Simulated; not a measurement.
## Is CsI (Pm-3m) stable when the ions move?

How do the phonons of CsI change with temperature at fixed cell?

Method: DFT PBEsol, scalar-relativistic, plane waves, PAW.

Most raw output is cut from this account.

**1. Set-up**

Symmetry: Pm-3m, No. 221, cubic system. The conventional cell has a = 4.567 Å, b = 4.567 Å, c = 4.567 Å, α = 90.00°, β = 90.00°, γ = 90.00°. Cs has 8 I at 3.95 Å nearest. I has 8 Cs at 3.95 Å nearest. Farther neighbours and most contacts between anions are not listed.

Structure file:

```cif
data_structure
_symmetry_space_group_name_H-M 'Pm-3m'
_symmetry_Int_Tables_number 221
_cell_length_a 4.5667
_cell_length_b 4.5667
_cell_length_c 4.5667
_cell_angle_alpha 90.000
_cell_angle_beta 90.000
_cell_angle_gamma 90.000
_cell_volume 95.24
loop_
_atom_site_label
_atom_site_type_symbol
_atom_site_symmetry_multiplicity
_atom_site_Wyckoff_symbol
_atom_site_fract_x
_atom_site_fract_y
_atom_site_fract_z
_atom_site_occupancy
Cs1 Cs 1 a 0.00000 0.00000 0.00000 1
I1 I 1 b 0.50000 0.50000 0.50000 1
```

**2. A first coarse run**

Before spending time, one coarse run tells the gap and the pressure of the starting cell.

The input, input.yaml:

```yaml
crystal:
  lattice:
    - [4.5667, 0.0, 0.0]
    - [0.0, 4.5667, 0.0]
    - [0.0, 0.0, 4.5667]
  atoms:
    - { symbol: Cs, position: [0.0, 0.0, 0.0] }
    - { symbol: I, position: [0.5, 0.5, 0.5] }
kpoints:
  mp_grid: { grid: [4, 4, 4] }
hamiltonian:
  xc: pbesol
scf:
  occupations: { method: gaussian, width: 0.1 }
output:
  forces: true
  stress: true
  eigenvalues: true
```

The run is started by

```console
> dft run input.yaml --threads 18 --pin off --max-ram 92160MiB --backend cuda --events-out ev --progress --plain --runs-dir out --max-vram 78GiB
```

Run time: 0.79 s. Hardware: 1 × NVIDIA GB200 with 18 threads of Arm Neoverse V2, shared host; peak memory 1.1 GiB.

A gap read on the k-mesh alone can miss the band edges.

Numbers from this step:

* pressure: -0.4368 GPa
* gap on the k-mesh: 3.714 eV
* volume per atom: 47.62 Å³/atom

The start is under -0.44 GPa at this level and looks like an insulator or semiconductor on this mesh.

**3. Finding the static equilibrium**

The vibrations must be taken about the equilibrium of this functional, not about the starting cell, so the structure is relaxed.

input.yaml, the sections that differ from step 2:

```yaml
kpoints:
  mp_grid: { grid: [6, 6, 6] }
scf:
  occupations: { method: gaussian, width: 0.02 }
relax:
  adjacent_minimum: "off"
  f_tol: 0.005
  max_steps: 80
  cell: { stress_tol: 0.05 }
# crystal, hamiltonian, output: as in step 2
```

Wall time 2.6 s (1 × NVIDIA GB200 with 18 threads); peak memory 1.1 GiB; 4.4 s of CPU time.

Relaxation path:

| step | energy less that of the first step (eV) | largest force component (eV/Å) | pressure (GPa) | volume (Å³) |
| --- | --- | --- | --- | --- |
| 1 | 0.0000 | 0.0000 | -0.45 | 95.24 |
| 2 | -0.0030 | 0.0000 | -0.32 | 94.02 |
| 3 | -0.0056 | 0.0000 | 0.03 | 91.33 |
| 4* | -0.0054 | 0.0000 | 0.03 | 91.33 |

Relaxation steps marked * repeat the geometry before them on a plane-wave basis chosen anew for their cell, so energy and pressure can jump there.

The run keeps the 48 symmetry operations that it works with, so distortions that break them were not tested.

| conventional cell, symmetrised | before | after | change |
| --- | --- | --- | --- |
| a (Å) | 4.567 | 4.503 | -1.4 % |
| b (Å) | 4.567 | 4.503 | -1.4 % |
| c (Å) | 4.567 | 4.503 | -1.4 % |
| volume (Å³/atom) | 47.62 | 45.66 | -4.1 % |

The relaxed structure:

```
Cs I
1.0
     4.50332    0.00000    0.00000
     0.00000    4.50332    0.00000
     0.00000    0.00000    4.50332
Cs I
1 1
Direct
  0.00000 0.00000 0.00000
  0.50000 0.50000 0.50000
```

This step gave:

| Property | Result |
| --- | --- |
| pressure | 0.03249 GPa |
| gap on the k-mesh | 3.854 eV |
| volume per atom | 45.66 Å³/atom |

The relaxation ends with a pressure of 0.03 GPa.

**4. Tight relaxation**

The relaxation is repeated with tighter thresholds on force and stress, since phonons are sensitive to what is left; a change of mesh or smearing in the input moves the cell too.

input.yaml, the sections that differ from step 3:

```yaml
crystal:
  lattice:
    - [4.5033174182, 0.0, 0.0]
    - [0.0, 4.5033174182, 0.0]
    - [0.0, 0.0, 4.5033174182]
  atoms:
    - { symbol: Cs, position: [0.0, 0.0, 0.0] }
    - { symbol: I, position: [0.5, 0.5, 0.5] }
scf:
  occupations: { method: fixed }
relax:
  adjacent_minimum: "off"
  f_tol: 0.001
  max_steps: 60
  cell: { stress_tol: 0.01 }
# kpoints, hamiltonian, output: as in step 3
```

It took 2.2 s on 1 × NVIDIA GB200 with 18 threads; peak memory 1.1 GiB; 4.1 s of CPU time.

Little changed from the start: no atom moved by 0.005 Å and no cell edge by 0.1 %.

Numbers from this step:

```
pressure          : 1.50e-5 GPa
gap on the k-mesh : 3.845 eV
volume per atom   : 45.78 Å³/atom
```

The residual pressure is 1.5e-5 GPa, small enough for phonons.

**5. An input with a fault**

This input was changed on purpose, to see how the program answers.

The input, input.yaml:

```yaml
crystal:
  lattice:
    - [4.507098915, 0.0, 0.0]
    - [0.0, 4.507098915, 0.0]
    - [0.0, 0.0, 4.507098915]
  atoms:
    - { symbol: Cs, position: [0.0, 0.0, 0.0] }
    - { symbol: I, position: [0.5, 0.5, 0.5] }
kpoints:
  mp_grid: { grid: [4, 4, 4] }
hamiltonian:
  xc: pbesol
scf:
  occupations: { method: fixed }
  max_iter: 50
output:
  eigenvalues: true
phonons:
  supercell: [2, 2, 2]
  dielectric: false
  self_consistent: { temperatures: [] }
```

Wall time 0.02 s (18 threads); peak memory 0.018 GiB.

The program refused the input before any cycle.

The program's message: “Error: YAML parse error: error: line 21 column 36: phonons.self_consistent.temperatures: must list at least one temperature in K, e.g. [100, 200, 300]
  --> <input>:21:36
   |
19 |   supercell: [2, 2, …”

The fault put into the input: no temperature.

**6. Self-consistent phonons**

Displacements are drawn from a Gaussian whose width depends on temperature, the forces on them update the Gaussian until it is self-consistent, and the free energy's curvature decides stability.

input.yaml, the sections that differ from step 5:

```yaml
kpoints:
  mp_grid: { grid: [3, 3, 3] }
scf:
  occupations: { method: fixed }
output:
  stress: true
  eigenvalues: true
phonons:
  method: fd
  dielectric: false
  supercell: [3, 3, 3]
  temperatures: { t_max: 1000, t_step: 50 }
  qpath:
    path:
      - [[0.0, 0.0, 0.0], [0.0, 0.5, 0.0], [0.5, 0.5, 0.0], [0.0, 0.0, 0.0], [0.5, 0.5, 0.5], [0.0, 0.5, 0.0]]
      - [[0.5, 0.5, 0.0], [0.5, 0.5, 0.5]]
    npoints: 10
  self_consistent:
    temperatures: [0.0, 100.0, 300.0, 500.0]
    max_frames: 128
    max_frequency_error: 2.0
# crystal, hamiltonian: as in step 5
```

Elapsed: 6.4 min, on 1 × NVIDIA GB200 with 18 threads; peak memory 2.6 GiB; 1.5 h of CPU time.

Numbers from this step:

```yaml
point_group: m-3m
frames_solved: 52
pressure_of_the_lattice_at_rest: 0.1134 GPa
```

0 K; each column in its own order of rank; one wavevector of each set of like ones; translations left out; no LO-TO term. Modes at 0K, by row:

| q1 | q2 | q3 | rank | harmonic (cm⁻¹) | gaussian (cm⁻¹) | gaussian error (cm⁻¹) | hessian (cm⁻¹) | hessian error (cm⁻¹) | path integral (cm⁻¹) | path integral error (cm⁻¹) |
| --- | --- | --- | --- | --- | --- | --- | --- | --- | --- | --- |
| 0 | 0 | 0 | 1 | 57.2 | 58.1 | 0 | 57.8 | 0 | 57.8 | 0.1 |
| 0 | 0 | 0 | 2 | 57.2 | 58.1 | 0 | 57.8 | 0 | 57.8 | 0.1 |
| 0 | 0 | 0 | 3 | 57.2 | 58.1 | 0 | 57.8 | 0 | 57.8 | 0.1 |
| 0 | 0 | 0.3333 | 1 | 28 | 28.5 | 0 | 28.2 | 0 | 28.2 | 0.1 |
| 0 | 0 | 0.3333 | 2 | 28 | 28.5 | 0 | 28.2 | 0 | 28.2 | 0.1 |
| 0 | 0 | 0.3333 | 3 | 49 | 49.9 | 0 | 49.5 | 0 | 49.5 | 0.1 |
| 0 | 0 | 0.3333 | 4 | 49 | 49.9 | 0 | 49.5 | 0 | 49.5 | 0.1 |
| 0 | 0 | 0.3333 | 5 | 50.6 | 50.9 | 0 | 50.7 | 0 | 50.7 | 0.1 |
| 0 | 0 | 0.3333 | 6 | 78.9 | 79.4 | 0 | 79.2 | 0 | 79.2 | 0.1 |
| 0 | 0.3333 | 0.3333 | 1 | 31.9 | 32.5 | 0 | 32.3 | 0 | 32.3 | 0.1 |
| 0 | 0.3333 | 0.3333 | 2 | 36 | 35.9 | 0 | 35.9 | 0 | 35.9 | 0 |
| 0 | 0.3333 | 0.3333 | 3 | 43 | 43.8 | 0 | 43.5 | 0 | 43.5 | 0.1 |
| 0 | 0.3333 | 0.3333 | 4 | 55.3 | 55.6 | 0 | 55.4 | 0 | 55.4 | 0.1 |
| 0 | 0.3333 | 0.3333 | 5 | 60 | 60.6 | 0 | 60.4 | 0 | 60.4 | 0.1 |
| 0 | 0.3333 | 0.3333 | 6 | 63.7 | 64.6 | 0 | 64.3 | 0 | 64.4 | 0.1 |
| 0.3333 | 0.3333 | 0.3333 | 1 | 44 | 44.3 | 0 | 44.1 | 0 | 44.1 | 0 |
| 0.3333 | 0.3333 | 0.3333 | 2 | 44 | 44.3 | 0 | 44.1 | 0 | 44.1 | 0 |
| 0.3333 | 0.3333 | 0.3333 | 3 | 47.6 | 47.8 | 0 | 47.7 | 0 | 47.7 | 0 |
| 0.3333 | 0.3333 | 0.3333 | 4 | 57.9 | 58.7 | 0 | 58.4 | 0 | 58.4 | 0.1 |
| 0.3333 | 0.3333 | 0.3333 | 5 | 57.9 | 58.7 | 0 | 58.4 | 0 | 58.4 | 0.1 |
| 0.3333 | 0.3333 | 0.3333 | 6 | 58 | 58.8 | 0 | 58.5 | 0 | 58.5 | 0.1 |

100 K; each column in its own order of rank; one wavevector of each set of like ones; translations left out; no LO-TO term. Modes at 100K, by row:

| q1 | q2 | q3 | rank | harmonic (cm⁻¹) | gaussian (cm⁻¹) | gaussian error (cm⁻¹) | hessian (cm⁻¹) | hessian error (cm⁻¹) | path integral (cm⁻¹) | path integral error (cm⁻¹) |
| --- | --- | --- | --- | --- | --- | --- | --- | --- | --- | --- |
| 0 | 0 | 0 | 1 | 57.2 | 59.8 | 0.1 | 58 | 0.1 | 57.9 | 0.2 |
| 0 | 0 | 0 | 2 | 57.2 | 59.8 | 0.1 | 58 | 0.1 | 57.9 | 0.2 |
| 0 | 0 | 0 | 3 | 57.2 | 59.8 | 0.1 | 58 | 0.1 | 57.9 | 0.2 |
| 0 | 0 | 0.3333 | 1 | 28 | 29.4 | 0 | 27.9 | 0 | 27.9 | 0.1 |
| 0 | 0 | 0.3333 | 2 | 28 | 29.4 | 0 | 27.9 | 0 | 27.9 | 0.1 |
| 0 | 0 | 0.3333 | 3 | 49 | 51.3 | 0 | 49.4 | 0 | 49.5 | 0.1 |
| 0 | 0 | 0.3333 | 4 | 49 | 51.3 | 0 | 49.4 | 0 | 49.5 | 0.1 |
| 0 | 0 | 0.3333 | 5 | 50.6 | 51.4 | 0 | 50.4 | 0.1 | 50.4 | 0.1 |
| 0 | 0 | 0.3333 | 6 | 78.9 | 80.3 | 0 | 79 | 0.1 | 79 | 0.1 |
| 0 | 0.3333 | 0.3333 | 1 | 31.9 | 33.7 | 0 | 32.1 | 0 | 32.1 | 0 |
| 0 | 0.3333 | 0.3333 | 2 | 36 | 35.8 | 0 | 35.7 | 0 | 35.7 | 0 |
| 0 | 0.3333 | 0.3333 | 3 | 43 | 45.3 | 0 | 43.4 | 0 | 43.4 | 0.1 |
| 0 | 0.3333 | 0.3333 | 4 | 55.3 | 56.1 | 0 | 55 | 0 | 55 | 0.1 |
| 0 | 0.3333 | 0.3333 | 5 | 60 | 61.9 | 0 | 60.4 | 0 | 60.3 | 0.1 |
| 0 | 0.3333 | 0.3333 | 6 | 63.7 | 66.4 | 0 | 64.7 | 0 | 64.6 | 0.1 |
| 0.3333 | 0.3333 | 0.3333 | 1 | 44 | 44.9 | 0 | 43.7 | 0 | 43.7 | 0 |
| 0.3333 | 0.3333 | 0.3333 | 2 | 44 | 44.9 | 0 | 43.7 | 0 | 43.7 | 0 |
| 0.3333 | 0.3333 | 0.3333 | 3 | 47.6 | 48.1 | 0 | 47.4 | 0 | 47.4 | 0.1 |
| 0.3333 | 0.3333 | 0.3333 | 4 | 57.9 | 60.1 | 0 | 58.3 | 0 | 58.3 | 0.1 |
| 0.3333 | 0.3333 | 0.3333 | 5 | 57.9 | 60.1 | 0 | 58.3 | 0 | 58.3 | 0.1 |
| 0.3333 | 0.3333 | 0.3333 | 6 | 58 | 60.4 | 0 | 58.6 | 0 | 58.6 | 0.1 |

300 K; each column in its own order of rank; one wavevector of each set of like ones; translations left out; no LO-TO term. Modes at 300K, by row:

| q1 | q2 | q3 | rank | harmonic (cm⁻¹) | gaussian (cm⁻¹) | gaussian error (cm⁻¹) | hessian (cm⁻¹) | hessian error (cm⁻¹) | path integral (cm⁻¹) | path integral error (cm⁻¹) |
| --- | --- | --- | --- | --- | --- | --- | --- | --- | --- | --- |
| 0 | 0 | 0 | 1 | 57.2 | 63.7 | 0.1 | 59.2 | 0.1 | 59.1 | 0.3 |
| 0 | 0 | 0 | 2 | 57.2 | 63.7 | 0.1 | 59.2 | 0.1 | 59.1 | 0.3 |
| 0 | 0 | 0 | 3 | 57.2 | 63.7 | 0.1 | 59.2 | 0.1 | 59.1 | 0.3 |
| 0 | 0 | 0.3333 | 1 | 28 | 31.4 | 0 | 27.7 | 0 | 27.4 | 0.1 |
| 0 | 0 | 0.3333 | 2 | 28 | 31.4 | 0 | 27.7 | 0 | 27.4 | 0.1 |
| 0 | 0 | 0.3333 | 3 | 49 | 52.7 | 0.1 | 50 | 0.1 | 49.8 | 0.1 |
| 0 | 0 | 0.3333 | 4 | 49 | 54.8 | 0.1 | 50 | 0.1 | 49.8 | 0.1 |
| 0 | 0 | 0.3333 | 5 | 50.6 | 54.8 | 0.1 | 50.3 | 0.1 | 50 | 0.1 |
| 0 | 0 | 0.3333 | 6 | 78.9 | 82.5 | 0.1 | 79.2 | 0.2 | 79 | 0.2 |
| 0 | 0.3333 | 0.3333 | 1 | 31.9 | 35.6 | 0 | 32.5 | 0 | 32.2 | 0.1 |
| 0 | 0.3333 | 0.3333 | 2 | 36 | 36.3 | 0 | 35.4 | 0 | 35.3 | 0 |
| 0 | 0.3333 | 0.3333 | 3 | 43 | 48.6 | 0 | 43.7 | 0.1 | 43.5 | 0.1 |
| 0 | 0.3333 | 0.3333 | 4 | 55.3 | 57.1 | 0 | 54.6 | 0.1 | 54.3 | 0.1 |
| 0 | 0.3333 | 0.3333 | 5 | 60 | 65.1 | 0 | 61.1 | 0.1 | 60.9 | 0.1 |
| 0 | 0.3333 | 0.3333 | 6 | 63.7 | 70.5 | 0 | 66.1 | 0 | 65.9 | 0.1 |
| 0.3333 | 0.3333 | 0.3333 | 1 | 44 | 46.2 | 0 | 43.4 | 0 | 43.2 | 0.1 |
| 0.3333 | 0.3333 | 0.3333 | 2 | 44 | 46.2 | 0 | 43.4 | 0 | 43.2 | 0.1 |
| 0.3333 | 0.3333 | 0.3333 | 3 | 47.6 | 49 | 0 | 47.2 | 0.1 | 47.1 | 0.1 |
| 0.3333 | 0.3333 | 0.3333 | 4 | 57.9 | 63.5 | 0 | 58.9 | 0 | 58.6 | 0.1 |
| 0.3333 | 0.3333 | 0.3333 | 5 | 57.9 | 63.5 | 0 | 58.9 | 0 | 58.6 | 0.1 |
| 0.3333 | 0.3333 | 0.3333 | 6 | 58 | 64.1 | 0 | 59.7 | 0 | 59.5 | 0.1 |

500 K; each column in its own order of rank; one wavevector of each set of like ones; translations left out; no LO-TO term. Modes at 500K, by row:

| q1 | q2 | q3 | rank | harmonic (cm⁻¹) | gaussian (cm⁻¹) | gaussian error (cm⁻¹) | hessian (cm⁻¹) | hessian error (cm⁻¹) | path integral (cm⁻¹) | path integral error (cm⁻¹) |
| --- | --- | --- | --- | --- | --- | --- | --- | --- | --- | --- |
| 0 | 0 | 0 | 1 | 57.2 | 66.9 | 0.1 | 60.2 | 0.1 | 60.1 | 0.2 |
| 0 | 0 | 0 | 2 | 57.2 | 66.9 | 0.1 | 60.2 | 0.1 | 60.1 | 0.2 |
| 0 | 0 | 0 | 3 | 57.2 | 66.9 | 0.1 | 60.2 | 0.1 | 60.1 | 0.2 |
| 0 | 0 | 0.3333 | 1 | 28 | 33 | 0 | 27.7 | 0.1 | 27.4 | 0.1 |
| 0 | 0 | 0.3333 | 2 | 28 | 33 | 0 | 27.7 | 0.1 | 27.4 | 0.1 |
| 0 | 0 | 0.3333 | 3 | 49 | 53.9 | 0 | 50.4 | 0.1 | 50 | 0.1 |
| 0 | 0 | 0.3333 | 4 | 49 | 57.6 | 0.1 | 50.5 | 0.2 | 50.3 | 0.2 |
| 0 | 0 | 0.3333 | 5 | 50.6 | 57.6 | 0.1 | 50.5 | 0.2 | 50.3 | 0.2 |
| 0 | 0 | 0.3333 | 6 | 78.9 | 84.4 | 0.1 | 79.5 | 0.2 | 79.1 | 0.1 |
| 0 | 0.3333 | 0.3333 | 1 | 31.9 | 35.5 | 0 | 32.9 | 0.1 | 32.6 | 0.1 |
| 0 | 0.3333 | 0.3333 | 2 | 36 | 38.5 | 0.1 | 35.2 | 0 | 35 | 0.1 |
| 0 | 0.3333 | 0.3333 | 3 | 43 | 51.2 | 0.1 | 44.2 | 0.1 | 43.9 | 0.2 |
| 0 | 0.3333 | 0.3333 | 4 | 55.3 | 58 | 0 | 54.3 | 0.1 | 53.7 | 0.1 |
| 0 | 0.3333 | 0.3333 | 5 | 60 | 67.9 | 0.1 | 62 | 0.1 | 62.1 | 0.2 |
| 0 | 0.3333 | 0.3333 | 6 | 63.7 | 73.9 | 0.1 | 67.4 | 0.1 | 67.3 | 0.1 |
| 0.3333 | 0.3333 | 0.3333 | 1 | 44 | 47.5 | 0 | 43.4 | 0 | 42.9 | 0.1 |
| 0.3333 | 0.3333 | 0.3333 | 2 | 44 | 47.5 | 0 | 43.4 | 0 | 42.9 | 0.1 |
| 0.3333 | 0.3333 | 0.3333 | 3 | 47.6 | 49.7 | 0.1 | 47.1 | 0.1 | 46.7 | 0.1 |
| 0.3333 | 0.3333 | 0.3333 | 4 | 57.9 | 66.3 | 0 | 59.6 | 0.1 | 59.3 | 0.1 |
| 0.3333 | 0.3333 | 0.3333 | 5 | 57.9 | 66.3 | 0 | 59.6 | 0.1 | 59.3 | 0.1 |
| 0.3333 | 0.3333 | 0.3333 | 6 | 58 | 67.3 | 0.1 | 60.8 | 0.1 | 60.5 | 0.1 |

By temperature, by row:

| T (K) | verdict | pressure (GPa) | error (GPa) | vibrational free energy (eV/cell) | entropy (J/mol-cell/K) | free energy beyond the Gaussian (eV/cell) | mean-square displacement of the first Cs, sum over three axes, rings (Å²) | rings doubtful |
| --- | --- | --- | --- | --- | --- | --- | --- | --- |
| 0 | stable | 0.1837 | 1.60e-4 | 0.01807 | 0 | -2.11e-5 | 0.008387 | false |
| 100 | stable | 0.3126 | 2.80e-4 | -0.01719 | 67.06 | -5.14e-4 | 0.02937 | false |
| 300 | stable | 0.6442 | 8.20e-4 | -0.218 | 117.6 | -0.00395 | 0.08573 | false |
| 500 | stable | 0.9455 | 0.0012 | -0.4878 | 140.8 | -0.00985 | 0.1412 | false |

The lowest frequency on the supercell's wavevectors (translations apart) by temperature:

| temperature (K) | harmonic (cm⁻¹) | gaussian (cm⁻¹) | hessian (cm⁻¹) | path integral (cm⁻¹) |
| --- | --- | --- | --- | --- |
| 0 | 28.0 | 28.5 | 28.2 | 28.2 |
| 100 | 28.0 | 29.4 | 27.9 | 27.9 |
| 300 | 28.0 | 31.4 | 27.7 | 27.4 |
| 500 | 28.0 | 33.0 | 27.7 | 27.4 |

Free-energy Hessian at 500 K, interpolated by phonopy, no LO-TO term. Phonon branches along the path, in cm⁻¹:

| point | branch 1 | branch 2 | branch 3 | branch 4 | branch 5 | branch 6 |
| --- | --- | --- | --- | --- | --- | --- |
| Γ | 0 | 0 | 0 | 60 | 60 | 60 |
| halfway | 21 | 21 | 37 | 54 | 54 | 76 |
| X | 38 | 38 | 42 | 42 | 73 | 73 |
| halfway | 38 | 40 | 42 | 46 | 67 | 69 |
| M | 37 | 38 | 41 | 41 | 67 | 67 |
| halfway | 26 | 27 | 50 | 52 | 62 | 68 |
| Γ | 0 | 0 | 0 | 60 | 60 | 60 |
| halfway | 34 | 34 | 53 | 57 | 61 | 61 |
| R | 52 | 52 | 52 | 58 | 58 | 58 |
| halfway | 41 | 44 | 45 | 50 | 63 | 66 |
| X | 38 | 38 | 42 | 42 | 73 | 73 |
| jump to M | 37 | 38 | 41 | 41 | 67 | 67 |
| halfway | 45 | 46 | 46 | 50 | 64 | 64 |
| R | 52 | 52 | 52 | 58 | 58 | 58 |

On this path the spectrum ends at 79.6 cm⁻¹ (between Γ and X). The lowest value on the path is -1.1 cm⁻¹ between M and Γ (imaginary, drawn negative).

**7. Results**

| Property | Result |
| --- | --- |
| 0 K | stable; softest mode 28.2 cm⁻¹ (harmonic 28.0); pressure 0.184 GPa |
| 100 K | stable; softest mode 27.9 cm⁻¹ (harmonic 28.0); pressure 0.313 GPa |
| 300 K | stable; softest mode 27.7 cm⁻¹ (harmonic 28.0); pressure 0.644 GPa |
| 500 K | stable; softest mode 27.7 cm⁻¹ (harmonic 28.0); pressure 0.946 GPa |

What this shows: At fixed cell CsI is judged stable at 0 K, stable at 100 K, stable at 300 K and stable at 500 K. The crystal is harmonically stable on these wavevectors; at fixed cell its lowest frequency is 28.0 cm⁻¹ in the harmonic picture and 27.7 cm⁻¹ from the free energy at 500 K. The free-energy curvature lies below the Gaussian's frequency because the cubic (bubble) term lowers it; of these two only the curvature can turn negative. At 500 K the largest relative shift among harmonically stable modes above 20 cm⁻¹ that exceeds three times its error is at q = (0, 0.3333, 0.3333): 63.7 cm⁻¹ becomes 67.4 ± 0.1 cm⁻¹, matching modes by rank. The pressure column includes 0.11 GPa of the lattice at rest on the supercell's coarser k-mesh; in the Gaussian the ions' motion adds +0.83 GPa at 500 K, from the supercell's own modes alone. The path-integral figures under 0 K were sampled at 2.0 K. The cell is held fixed, the 54-atom supercell samples only its own wavevectors, and LO–TO splitting and linewidths are not included; the verdicts are statistical. The PAW files were made for PBE and are used here under another functional, for which the program regenerates the frozen cores.

[Logs are printed without paths, hosts, clocks, repeated set-up lines and the standing remarks that a program may print on its own settings, such as how far it seeks lower states.]

[Hosts, paths, dates, database ids (printed as entryN), source tags and the programs' standing remarks are cut or masked in the printed files.]

[A step with changed settings may run another functional than the one named; its input shows which.]
